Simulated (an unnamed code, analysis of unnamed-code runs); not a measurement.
# Si_i (4-fold void) (+1) in a 54-atom cell of SiC (F-43m)

How does the lattice of SiC (F-43m) respond to Si_i (4-fold void) at charge +1, and which states lie at the filling edge? The model is a cell of 54 host atoms with 1 Si put in.

Calculated with the unnamed code; plane-wave PAW DFT, PBE; relaxation and single points of a defect supercell at fixed charge in a uniform background.

**1. The structure**

The cell holds 55 atoms: 28 Si and 27 C. Its edges and angles: a = 9.290 Å, b = 9.290 Å, c = 9.290 Å, α = 60.0°, β = 60.0°, γ = 60.0°. It derives from SiC (space group F-43m). Nearest the centre at fractional (0.250, 0.917, 0.250): Si55 at 0.00 Å, Si21 at 1.90 Å, Si19 at 1.90 Å, Si3 at 1.90 Å, Si33 at 1.90 Å, C20 at 2.19 Å, C4 at 2.19 Å, C2 at 2.19 Å. The cell carries charge +1.

As a file:

```xyz
55
Lattice="0.0000 6.5691 6.5691 6.5691 0.0000 6.5691 6.5691 6.5691 0.0000" Properties=species:S:1:pos:R:3 pbc="T T T"
Si    0.0000    0.0000    0.0000
C     1.0948    1.0948    1.0948
Si    2.1897    2.1897    0.0000
C     3.2845    3.2845    1.0948
Si    4.3794    4.3794    0.0000
C     5.4742    5.4742    1.0948
Si    2.1897    0.0000    2.1897
C     3.2845    1.0948    3.2845
Si    4.3794    2.1897    2.1897
C     5.4742    3.2845    3.2845
Si    6.5691    4.3794    2.1897
C     7.6639    5.4742    3.2845
Si    4.3794    0.0000    4.3794
C     5.4742    1.0948    5.4742
Si    6.5691    2.1897    4.3794
C     7.6639    3.2845    5.4742
Si    8.7588    4.3794    4.3794
C     9.8536    5.4742    5.4742
Si    0.0000    2.1897    2.1897
C     1.0948    3.2845    3.2845
Si    2.1897    4.3794    2.1897
C     3.2845    5.4742    3.2845
Si    4.3794    6.5691    2.1897
C     5.4742    7.6639    3.2845
Si    2.1897    2.1897    4.3794
C     3.2845    3.2845    5.4742
Si    4.3794    4.3794    4.3794
C     5.4742    5.4742    5.4742
Si    6.5691    6.5691    4.3794
C     7.6639    7.6639    5.4742
Si    4.3794    2.1897    6.5691
C     5.4742    3.2845    7.6639
Si    6.5691    4.3794    6.5691
C     7.6639    5.4742    7.6639
Si    8.7588    6.5691    6.5691
C     9.8536    7.6639    7.6639
Si    0.0000    4.3794    4.3794
C     1.0948    5.4742    5.4742
Si    2.1897    6.5691    4.3794
C     3.2845    7.6639    5.4742
Si    4.3794    8.7588    4.3794
C     5.4742    9.8536    5.4742
Si    2.1897    4.3794    6.5691
C     3.2845    5.4742    7.6639
Si    4.3794    6.5691    6.5691
C     5.4742    7.6639    7.6639
Si    6.5691    8.7588    6.5691
C     7.6639    9.8536    7.6639
Si    4.3794    4.3794    8.7588
C     5.4742    5.4742    9.8536
Si    6.5691    6.5691    8.7588
C     7.6639    7.6639    9.8536
Si    8.7588    8.7588    8.7588
C     9.8536    9.8536    9.8536
Si    7.6639    3.2845    7.6639
```

Known beforehand: the electronic dielectric constant, 7.06, and the static one, 10.43, computed on the host (DFPT, PBEsol, on the r2SCAN cell), and a cell off the functional's own equilibrium shifts the ionic part.

The cell's shortest repeat is 9.3 Å.

The run is spin-polarised, with the moment locked to 1 μB.

**2. Relaxation, PBE**

Each atom starts 0.05 Å or so off its site in a random direction: a symmetric start keeps its symmetry, and would miss off-centre moves and Jahn–Teller distortions. Forces are taken at the zone centre alone. The cell holds 1 electron fewer than the neutral one, with a uniform background that keeps it neutral on the whole. The electron count is odd, so at least one spin is unpaired; this run locks the moment at 1 μB.

Contents of qp1_M1.relax_smeared/input.yaml:

```yaml
crystal:
  lattice:
    - [0.0, 2.18969493, 2.18969493]
    - [2.18969493, 0.0, 2.18969493]
    - [2.18969493, 2.18969493, 0.0]
  atoms:
    - { symbol: Si, position: [0.0, 0.0, 0.0] }
    - { symbol: C, position: [0.25, 0.25, 0.25] }
  supercell: [3, 3, 3]
  defects: [{ interstitial: { symbol: Si, position: [0.25, 0.916667, 0.25] } }]
total_charge: 1
basis:
  ecutwfc: 420
  xc_grid: 2
hamiltonian:
  xc: pbe
  pseudopotentials: { kind: paw, paw: { folder: soft_1 } }
kpoints:
  mp_grid: { grid: [1, 1, 1] }
magnetization:
  spin_polarized: true
  initial_magnetization: 1
  spin_locking: { lock_magnetization: hard }
scf:
  occupations: { method: fermi_dirac, width: 0.01 }
  max_iter: 60
output:
  forces: true
  charged_corrections: { epsilon: 7.06, static_epsilon: 10.43 }
relax:
  f_tol: 0.01
  max_steps: 80
  random_displacement: { amplitude: 0.05, seed: 4354 }
checkpoint:
  write: "../qp1_M1.relax_smeared.run"
  compress: false
  write_wavefunctions: true
  write_every: 100000
```

On the command line:

```console
dft run input.yaml --threads 4 --pin off --max-ram 7536MiB --backend cpu --events-out ev --progress --plain --runs-dir out
```

Numbers of over 12 decimals in the logs are rounded to 6 here.

What it wrote:

```text
[... repeated set-up lines and file paths are left out, and long positions are rounded to six places ...]
Engine: dft, aarch64-unknown-linux-gnu
Pseudopotentials: kind: paw
Pseudopotential: Si, paw, valence charge 4, recommended cutoff 420 eV (normal), soft_1/Si.paw
Pseudopotential: C, paw, valence charge 4, recommended cutoff 420 eV (normal), soft_1/C.paw
Functional definition: PBE
  parameter kappa = 0.804
  parameter beta = 0.066725
  exchange = pbe_x(kappa = kappa, mu = beta*pi^2/3)
  correlation = pbe_c(beta = beta)
Crystal: 55 atoms, lattice volume = 566.950 Å³
Basis set: ecut = 420 eV, 11017 PW (Γ), exchange–correlation on 128×128×128 points (8 copies of the dense FFT grid, shifted against one another)
Bands: 165, of which v1, the nominal top of the filled ones, is band 110 counted from 1 (109 counted from 0)
Symmetry: 1 space group operations
k-points: 1
Non-local potential: Si, projectors of the file, l = 0: 2, l = 1: 2, l = 2: 1
Non-local potential: C, projectors of the file, l = 0: 2, l = 1: 2, l = 2: 1
PAW form: soft (Blöchl's): semilocal exchange-correlation on the pseudo side does not see the compensation charge
PAW one-centre angular grid: Si, 110 points (default); XC on 64 Gauss nodes
PAW one-centre angular grid: C, 110 points (default); XC on 64 Gauss nodes
Initial density: superposition of atomic densities (chi_scale 0.1, normalization cell)
Starting moments: Σ|m| = 1 μB on 55 of 55 sites
Initial wavefunctions: pseudopotential atomic-orbital guess
Functional: x = pbe(κ = 0.804, μ = 0.219515), c = pbe(β = 0.066725)
SCF iter   1: F=—  HF=-24623.915617 eV  |F-HF|=—  |Δ(HF+E_count)|=         —  Δρ=7.76e-2 (↑7.76e-2 ↓7.74e-2)  dr2=1.70e2  dr2_m=8.53e-2  M=1.000 μB ∫|m|=1.006 μB  β_m=0.30  ethr=3.10e-3  ⟨swp⟩=7.0  Hψ=1666  notcnv=0  defer=38
preconditioner: auto → Resta (q_TF=auto, 2.328 Å⁻¹)  ε∞=4.4  [insulator: Δε(μ)=0.300 eV  Ē_g=12.494 eV  σ=0.010 eV  W_gap=1.00  n_scr=112 (ndim 8)  ℏωp=23.1 eV  f_vac=0.000  D(μ)=0.00/eV (n_scr^D=0)  ε∞_Penn≈4.4]
spin=Collinear: Resta preconditioning applied to the charge; magnetization (m = ρ↑ − ρ↓) channel mixes plain (no charge-response kernel on spin).
SCF iter   2: F=—  HF=-24585.813893 eV  |F-HF|=—  |Δ(HF+E_count)|=    3.81e1  Δρ=4.37e-2 (↑4.37e-2 ↓4.37e-2)  dr2=5.35e1  dr2_m=3.35e-2  M=1.000 μB ∫|m|=1.025 μB  β_m=0.48  ethr=3.10e-3  ⟨swp⟩=3.0  Hψ=635  notcnv=0  defer=92
SCF iter   3: F=—  HF=-24569.895230 eV  |F-HF|=—  |Δ(HF+E_count)|=    1.59e1  Δρ=1.21e-2 (↑1.20e-2 ↓1.21e-2)  dr2=2.26e0  dr2_m=4.02e-3  M=1.000 μB ∫|m|=1.081 μB  β_m=0.71  ethr=3.10e-3  ⟨swp⟩=4.0  Hψ=514  notcnv=0  defer=92
SCF iter   4: F=—  HF=-24569.761091 eV  |F-HF|=—  |Δ(HF+E_count)|=   1.34e-1  Δρ=3.00e-3 (↑3.00e-3 ↓2.55e-3)  dr2=2.37e-1  dr2_m=1.68e-3  M=1.000 μB ∫|m|=1.153 μB  β_m=0.66  ethr=1.03e-3  ⟨swp⟩=3.5  Hψ=584  notcnv=0  defer=92
SCF iter   5: F=—  HF=-24569.748159 eV  |F-HF|=—  |Δ(HF+E_count)|=   1.29e-2  Δρ=8.98e-4 (↑8.98e-4 ↓8.33e-4)  dr2=1.26e-2  dr2_m=9.67e-5  M=1.000 μB ∫|m|=1.161 μB  β_m=0.78  ethr=1.08e-4  ⟨swp⟩=3.5  Hψ=403  notcnv=0  defer=92
SCF iter   6: F=—  HF=-24569.756250 eV  |F-HF|=—  |Δ(HF+E_count)|=   8.09e-3  Δρ=3.30e-4 (↑3.30e-4 ↓2.86e-4)  dr2=2.49e-3  dr2_m=2.37e-5  M=1.000 μB ∫|m|=1.170 μB  β_m=0.80  ethr=5.76e-6  ⟨swp⟩=3.5  Hψ=486  notcnv=0  defer=92
SCF iter   7: F=—  HF=-24569.757641 eV  |F-HF|=—  |Δ(HF+E_count)|=   1.39e-3  Δρ=1.17e-4 (↑1.17e-4 ↓1.02e-4)  dr2=2.98e-4  dr2_m=4.35e-6  M=1.000 μB ∫|m|=1.172 μB  β_m=0.79  ethr=1.14e-6  ⟨swp⟩=2.0  Hψ=538  notcnv=0  defer=92
SCF iter   8: F=—  HF=-24569.757655 eV  |F-HF|=—  |Δ(HF+E_count)|=   1.38e-5  Δρ=2.86e-5 (↑2.86e-5 ↓2.51e-5)  dr2=1.22e-5  dr2_m=3.89e-7  M=1.000 μB ∫|m|=1.173 μB  β_m=0.83  ethr=1.36e-7  ⟨swp⟩=2.0  Hψ=426  notcnv=0  defer=92
SCF iter   9: F=—  HF=-24569.757659 eV  |F-HF|=—  |Δ(HF+E_count)|=   3.95e-6  Δρ=8.49e-6 (↑8.49e-6 ↓7.98e-6)  dr2=1.48e-6  dr2_m=5.80e-8  M=1.000 μB ∫|m|=1.173 μB  β_m=0.80  ethr=1.14e-9  ⟨swp⟩=4.5  Hψ=998  notcnv=0
SCF iter  10: F=—  HF=-24569.757659 eV  |F-HF|=—  |Δ(HF+E_count)|=   1.17e-7  Δρ=2.71e-6 (↑2.71e-6 ↓1.89e-6)  dr2=5.77e-8  dr2_m=1.66e-8  M=1.000 μB ∫|m|=1.173 μB  β_m=0.89  ethr=6.77e-10  ⟨swp⟩=4.0  Hψ=809  notcnv=0
SCF iter  11: F=-24569.757659 eV  HF=-24569.757659 eV  |F-HF|=1.00e-8  |Δ(HF+E_count)|=   5.03e-8  Δρ=1.76e-6 (↑1.76e-6 ↓6.52e-7)  dr2=2.80e-8  dr2_m=5.34e-9  M=1.000 μB ∫|m|=1.173 μB  ethr=2.64e-11  ⟨swp⟩=3.0  Hψ=722  notcnv=0
SCF 1 converged in 11 iterations: F = -24569.757659 eV  dr2 = 2.80e-8
  greatest PAW one-centre occupation: 0.862 electrons in one spin orbital (limit 2), on the Si atom at site 54 (counted from 0), in its partial waves of l = 0
relax step   1: F+E_penalty+E_count = -24569.75765903 eV  Δ(F+E_penalty+E_count) = +0.000e0 eV  max|allowed force component| = 8.790e0 eV/Å  Δτ_max = 0.0000 Å  (11 SCF iters, dr2 threshold 2.50e-6 eV, accepted)
[... the SCF cycles and remarks between the steps are left out from here to the last step ...]
relax step   2: F+E_penalty+E_count = -24575.41012558 eV  Δ(F+E_penalty+E_count) = -5.652e0 eV  max|allowed force component| = 2.549e0 eV/Å  Δτ_max = 0.1951 Å  (7 SCF iters, dr2 threshold 1.00e-4 eV, accepted)
relax step   3: F+E_penalty+E_count = -24576.43836538 eV  Δ(F+E_penalty+E_count) = -1.028e0 eV  max|allowed force component| = 1.180e0 eV/Å  Δτ_max = 0.2000 Å  (6 SCF iters, dr2 threshold 1.00e-4 eV, accepted)
relax step   4: F+E_penalty+E_count = -24576.86115110 eV  Δ(F+E_penalty+E_count) = -4.228e-1 eV  max|allowed force component| = 1.548e0 eV/Å  Δτ_max = 0.2000 Å  (6 SCF iters, dr2 threshold 1.00e-4 eV, accepted)
relax step   5: F+E_penalty+E_count = -24577.38407650 eV  Δ(F+E_penalty+E_count) = -5.229e-1 eV  max|allowed force component| = 1.468e0 eV/Å  Δτ_max = 0.1990 Å  (6 SCF iters, dr2 threshold 1.00e-4 eV, accepted)
relax step   6: F+E_penalty+E_count = -24577.94171656 eV  Δ(F+E_penalty+E_count) = -5.576e-1 eV  max|allowed force component| = 1.150e0 eV/Å  Δτ_max = 0.1951 Å  (7 SCF iters, dr2 threshold 1.00e-4 eV, accepted)
relax step   7: F+E_penalty+E_count = -24578.28495646 eV  Δ(F+E_penalty+E_count) = -3.432e-1 eV  max|allowed force component| = 5.788e-1 eV/Å  Δτ_max = 0.2000 Å  (8 SCF iters, dr2 threshold 1.00e-4 eV, accepted)
relax step   8: F+E_penalty+E_count = -24578.29712896 eV  Δ(F+E_penalty+E_count) = -1.217e-2 eV  max|allowed force component| = 3.734e-1 eV/Å  Δτ_max = 0.0914 Å  (5 SCF iters, dr2 threshold 8.48e-5 eV, accepted)
relax step   9: F+E_penalty+E_count = -24578.32803065 eV  Δ(F+E_penalty+E_count) = -3.090e-2 eV  max|allowed force component| = 1.230e-1 eV/Å  Δτ_max = 0.0279 Å  (6 SCF iters, dr2 threshold 3.53e-5 eV, accepted)
relax step  10: F+E_penalty+E_count = -24578.33041124 eV  Δ(F+E_penalty+E_count) = -2.381e-3 eV  max|allowed force component| = 2.636e-2 eV/Å  Δτ_max = 0.0074 Å  (5 SCF iters, dr2 threshold 1.64e-6 eV, accepted)
SCF iter   1: F=—  HF=-24578.330268 eV  |F-HF|=—  |Δ(HF+E_count)|=         —  Δρ=8.05e-5 (↑7.70e-5 ↓8.05e-5)  dr2=1.60e-4  dr2_m=4.11e-7  M=1.000 μB ∫|m|=1.135 μB  β_m=0.30  ethr=9.01e-7  ⟨swp⟩=5.0  Hψ=788  notcnv=0  defer=92
SCF iter   2: F=—  HF=-24578.330246 eV  |F-HF|=—  |Δ(HF+E_count)|=   2.27e-5  Δρ=5.61e-5 (↑5.40e-5 ↓5.61e-5)  dr2=7.23e-5  dr2_m=2.06e-7  M=1.000 μB ∫|m|=1.135 μB  β_m=0.61  ethr=7.29e-8  ⟨swp⟩=1.5  Hψ=381  notcnv=0  defer=92
SCF iter   3: F=—  HF=-24578.330600 eV  |F-HF|=—  |Δ(HF+E_count)|=   3.54e-4  Δρ=8.44e-6 (↑8.06e-6 ↓8.44e-6)  dr2=1.14e-6  dr2_m=8.18e-9  M=1.000 μB ∫|m|=1.135 μB  β_m=0.68  ethr=3.30e-8  ⟨swp⟩=2.0  Hψ=449  notcnv=0  defer=92
SCF iter   4: F=—  HF=-24578.330600 eV  |F-HF|=—  |Δ(HF+E_count)|=   7.10e-9  Δρ=2.54e-6 (↑2.53e-6 ↓2.54e-6)  dr2=1.19e-7  dr2_m=8.18e-10  M=1.000 μB ∫|m|=1.135 μB  β_m=0.78  ethr=4.57e-11  ⟨swp⟩=5.0  Hψ=1051  notcnv=0
SCF iter   5: F=-24578.330600 eV  HF=-24578.330600 eV  |F-HF|=1.70e-9  |Δ(HF+E_count)|=   2.36e-8  Δρ=6.34e-7 (↑5.61e-7 ↓6.34e-7)  dr2=9.63e-9  dr2_m=1.32e-10  M=1.000 μB ∫|m|=1.135 μB  ethr=4.57e-11  ⟨swp⟩=4.0  Hψ=779  notcnv=0
SCF 11 converged in 5 iterations: F = -24578.330600 eV  dr2 = 9.63e-9
relax step  11: F+E_penalty+E_count = -24578.33060013 eV  Δ(F+E_penalty+E_count) = -1.889e-4 eV  max|allowed force component| = 2.162e-3 eV/Å  Δτ_max = 0.0021 Å  (5 SCF iters, accepted)
NSCF: frozen V_eff on 1 k-points
the band table was solved once a step of the walk had ended and its energy, with any forces and stress, was formed, with the checks that follow a solve (1725 applications of the Hamiltonian). They found nothing against the state; [...]
SCF converged after 5 iterations
Magnetization: 1.0000 μB (110.0000 up, 109.0000 down)
Absolute magnetization: 1.1385 μB (∫|ρ↑−ρ↓|, with the PAW one-centre terms)
Spin contamination: 0.0035 ħ² per cell (⟨S²⟩ above its minimum at these occupations)
Per-site moments (μB) at R_I (Å): [(0.00104302, 0.774837), (0.010092, 0.774837), (0.00983767, 0.772589), [... 52 left out ...]
Free energy (F): -24578.330600 eV
Harris-Foulkes:  -24578.330600 eV  (|F-HF|=1.70e-9)
Internal energy: -24578.330600 eV  (E = F + TS)
E sigma→0 (E₀):  -24578.330600 eV
Fermi energy:    10.554631 (↑ 11.203942, ↓ 10.493333) eV
--- Per-component energies (eV) ---
  E_band       = 839.852239
  E_kinetic    = 3682.640280
  E_local      = -2629.953734  (includes V_loc(G=0)·N_el)
  E_nonlocal   = 1226.408394
  E_hartree    = 897.885434
  E_xc         = -2903.256260
  E_vxc        = -2975.271848  (∫ρ·V_xc dr)
  E_paw        = -17030.032317  (= ΣΔE_a)
  E_vpaw       = -259.743052  (= ΣTr[D̂ρ^β])
  E_aug_tail   = 0.001436  (compensation charges beyond the density's cutoff)
  E_ewald      = -7822.023834
  E_smearing   = -0.000000  (= −TS)
  E_closure    = 0.000000  (closes the sum)
  E_deformation_potential = 18.240767  (in the stress; not in F)
  Σ components = -24578.330600   (vs F -24578.330600, Δ=0.00e0)
--- Forces (eV/Å), atoms counted from 1 ---
  atom   1  Si    -0.00049371    -0.00092203    -0.00077510
  atom   2  C     -0.00013089     0.00081448     0.00035940
  atom   3  Si    -0.00169006     0.00111775     0.00057486
  atom   4  C     -0.00060400     0.00031167     0.00151301
  [... 14 atoms left out ...]
  atom  19  Si    -0.00081080     0.00042032     0.00009263
  atom  20  C      0.00106928     0.00005437     0.00064221
  atom  21  Si    -0.00168245    -0.00059375    -0.00068776
  [... 10 atoms left out ...]
  atom  32  C      0.00013195    -0.00078360    -0.00031516
  atom  33  Si    -0.00187849    -0.00005042    -0.00035879
  atom  34  C      0.00059444     0.00056140    -0.00006513
  [... 20 atoms left out ...]
  atom  55  Si     0.00216154     0.00151249    -0.00104490
  max |Σ_I F_I| component: 7.87e-6 eV/Å
--- Charged-cell corrections in eV (Makov–Payne, q = +1.000 e, ε = 10.430) ---
  F (periodic)     = -24578.330600  (uncorrected; the corrections below are reported, never added to it)
  E_corr1          = +0.240896  (monopole, q²α_M/2εL)
  F Makov-Payne    = -24578.089705  (F + E_corr1; no measured alignment; for a localised charge, not one spread in a band: unchecked)
  no potential alignment in this run, which stands beside a crystal: run the host's input off dft write-host-input, and read the two finished runs by dft place-levels (neither reads a slab, a wire or a sheet, whose cell leaves a vacuum)
--- Band table (eV) ---
  k-point 0 ↑: bands = ["-6.1057", "-4.6820", "-4.1939", "-3.9227", [... 157 left out ...] "17.8305", "18.1953", "18.3772", "18.3996"]
  k-point 0 ↓: bands = ["-6.0508", "-4.6404", "-4.1316", "-3.9026", [... 157 left out ...] "17.9502", "18.2405", "18.3951", "18.4383"]
--- Relaxed structure (11 steps of the walk, 11 accepted, 0 SCFs on fresh bases) ---
  F+E_penalty+E_count = -24578.33060013 eV   max|allowed force component| = 2.162e-3 eV/Å
  atoms:
    - { symbol: Si, position: [-0.007102, -0.001034, 0.001001] }
    - { symbol: C, position: [0.080644, 0.083884, 0.075832] }
    - { symbol: Si, position: [-0.000345, -0.007130, 0.326186] }
    - { symbol: C, position: [0.089679, 0.076944, 0.413620] }
    [... 14 atoms left out ...]
    - { symbol: Si, position: [0.332956, 0.001266, -0.021956] }
    - { symbol: C, position: [0.421659, 0.089957, 0.052154] }
    - { symbol: Si, position: [0.298448, -0.033235, 0.478273] }
    [... 10 atoms left out ...]
    - { symbol: C, position: [0.415589, 0.748950, 0.075833] }
    - { symbol: Si, position: [0.324571, 0.667962, 0.326189] }
    - { symbol: C, position: [0.408651, 0.757991, 0.413606] }
    [... 20 atoms left out ...]
    - { symbol: Si, position: [0.298461, 0.966754, 0.250365] }
```

It took 97 s on 4 threads of Arm Neoverse N1, shared host; peak memory 0.89 GiB.

Step by step:

| step | energy less that of the first step (eV) | largest force component (eV/Å) |
| --- | --- | --- |
| 1 | 0.0000 | 8.7897 |
| 2 | -5.6525 | 2.5495 |
| 3 | -6.6807 | 1.1795 |
| 4 | -7.1035 | 1.5476 |
| 5 | -7.6264 | 1.4685 |
| 6 | -8.1841 | 1.1502 |
| 7 | -8.5273 | 0.5788 |
| 8 | -8.5395 | 0.3734 |
| 9 | -8.5704 | 0.1230 |
| 10 | -8.5728 | 0.0264 |
| 11 | -8.5729 | 0.0022 |

The atoms that moved most (Å, from the sites as typed, ahead of the random displacement, the mean shift of all atoms taken out):

| atom | dx | dy | dz | length |
| --- | --- | --- | --- | --- |
| Si21 | 0.729 | 0.729 | -0.440 | 1.120 |
| Si55 | 0.326 | 0.326 | 0.655 | 0.801 |
| C20 | -0.166 | -0.166 | 0.084 | 0.250 |
| Si19 | -0.141 | -0.141 | 0.014 | 0.200 |
| C22 | 0.127 | 0.127 | 0.084 | 0.198 |
| Si23 | 0.101 | 0.101 | 0.014 | 0.144 |
| Si3 | -0.099 | -0.044 | -0.041 | 0.116 |
| Si33 | -0.044 | -0.099 | -0.041 | 0.116 |

The largest force component ends at 0.0022 eV/Å, within the tolerance of 0.01 eV/Å. The energy fell by 8.57 eV, counted from the randomly displaced start.

Neighbours of Si55 at the end:

| atom | distance (Å) |
| --- | --- |
| C20 | 1.762 |
| C34 | 1.933 |
| C4 | 1.933 |
| Si21 | 2.117 |
| Si19 | 2.255 |
| Si33 | 2.409 |
| Si3 | 2.409 |
| C32 | 2.687 |
| C2 | 2.687 |

Among the bonds that opened: Si21–C20 1.90 to 3.25 Å.

Among the atoms that came to bonding distance: Si21–Si5 2.41 Å (from 3.10); Si21–Si23 2.26 Å (from 3.10); Si21–Si35 2.41 Å (from 3.10).

[end of part 1 of 2]

[Logs are printed without paths, hosts, clocks, repeated set-up lines and the standing remarks that a program may print on its own settings, such as how far it seeks lower states.]

[Hosts, paths, dates, database ids (printed as entryN), source tags and the programs' standing remarks are cut or masked in the printed files.]

[A defect's name tells the site on which it was built; relaxed atoms can leave that site.]

[For some hosts the program warned that the k-mesh of the response run may be too coarse for force constants and the static dielectric constant; such warnings are not shown here.]
